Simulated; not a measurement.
## CdS (Greenockite, P6_3mc): gap on mesh against volume, fitted and tested on a withheld row

The database entry behind the starting cell differs from later determinations by our own check (about 0.35 % long), so it need not match the best structure at ambient conditions.

System: CdS (Greenockite, P6_3mc), 2 S and 2 Cd in the cell. From the study “Phonons of CdS (Greenockite, P6_3mc) against volume”.

Method: DFT PBE, scalar-relativistic, plane waves, PAW; PAW set soft_1. Settings shared by all rows: cutoff 420 eV. Only the zone centre was solved, so an instability at another wavevector cannot show here.

Each row is one cell with its response, relaxed at fixed volume as far as symmetry leaves anything free; energies are extrapolated to zero smearing, and E0 is that at rest; the axis is the Cartesian z axis of the cell; shape and atoms are relaxed in each cell where symmetry leaves them free.

Computed values, one withheld:

```csv
volume (Å³/atom),gap on mesh (eV)
23.44,1.3483
23.961,1.3009
24.482,1.2536
25.002,1.2055
25.523,1.1581
25.784,1.1343
26.044,1.1108
26.565,?
27.086,1.0176
27.607,0.9719
```

Q: Choose a law, fit it, and give the withheld gap on mesh (volume = 26.565 Å³/atom).

**Law.** While the same band edges bound the gap, it moves smoothly with the deformation; a parabola in u = ln(V/25.784) holds the slope and its change. In symbols, E_g = c0 + c1 u + c2 u², with gap on mesh in eV.

**Fit.** Least squares on 9 rows gives c0 = 1.13456, c1 = -2.32801 and c2 = -0.847706.

```csv
volume (Å³/atom),u,computed,fit,computed − fit
23.44,-0.09531,1.3483,1.34874,-0.00044
23.961,-0.073327,1.3009,1.30071,0.00019
24.482,-0.051816,1.2536,1.25291,0.00069
25.002,-0.030798,1.2055,1.20545,0.00005
25.523,-0.010174,1.1581,1.15816,-0.00006
25.784,0,1.1343,1.13456,-0.00026
26.044,0.010033,1.1108,1.11112,-0.00032
27.086,0.049263,1.0176,1.01782,-0.00022
27.607,0.068315,0.9719,0.97157,0.00033
```

The slope at u = 0 is -2.33 eV per unit of ln V, the volume deformation potential of the gap.

**Prediction.** At volume = 26.565 Å³/atom, u = 0.02984, so the law predicts 1.06434 eV. The computed value is 1.0638 eV, 0.00054 below the prediction (0.1 % of it). The row lies between fitted rows, so this is an interpolation. The miss is 1.6 times the rms residual of the fit, 0.00034.

Wall times in the study that this comes from, which may hold more runs than are used here (PBE, CdS, 4 atoms, cutoff 420 eV), all on 4 threads of Intel Xeon Platinum 8259CL at 2.50GHz (Skylake/Cascade Lake), shared host:

| run | k-mesh | runs | wall time |
| --- | --- | --- | --- |
| cell relaxation | 9×9×4 | 1 | 17 s |
| cell relaxation | 15×15×8 | 10 | 21 to 36 s each |
| DFPT phonons and Raman tensors | 15×15×8 | 1 | 21 min |
| DFPT phonons | 15×15×8 | 9 | 5.8 to 6.7 min each |

[Logs are printed without paths, hosts, clocks, repeated set-up lines and the standing remarks that a program may print on its own settings, such as how far it seeks lower states.]

[Hosts, paths, dates, database ids (printed as entryN), source tags and the programs' standing remarks are cut or masked in the printed files.]
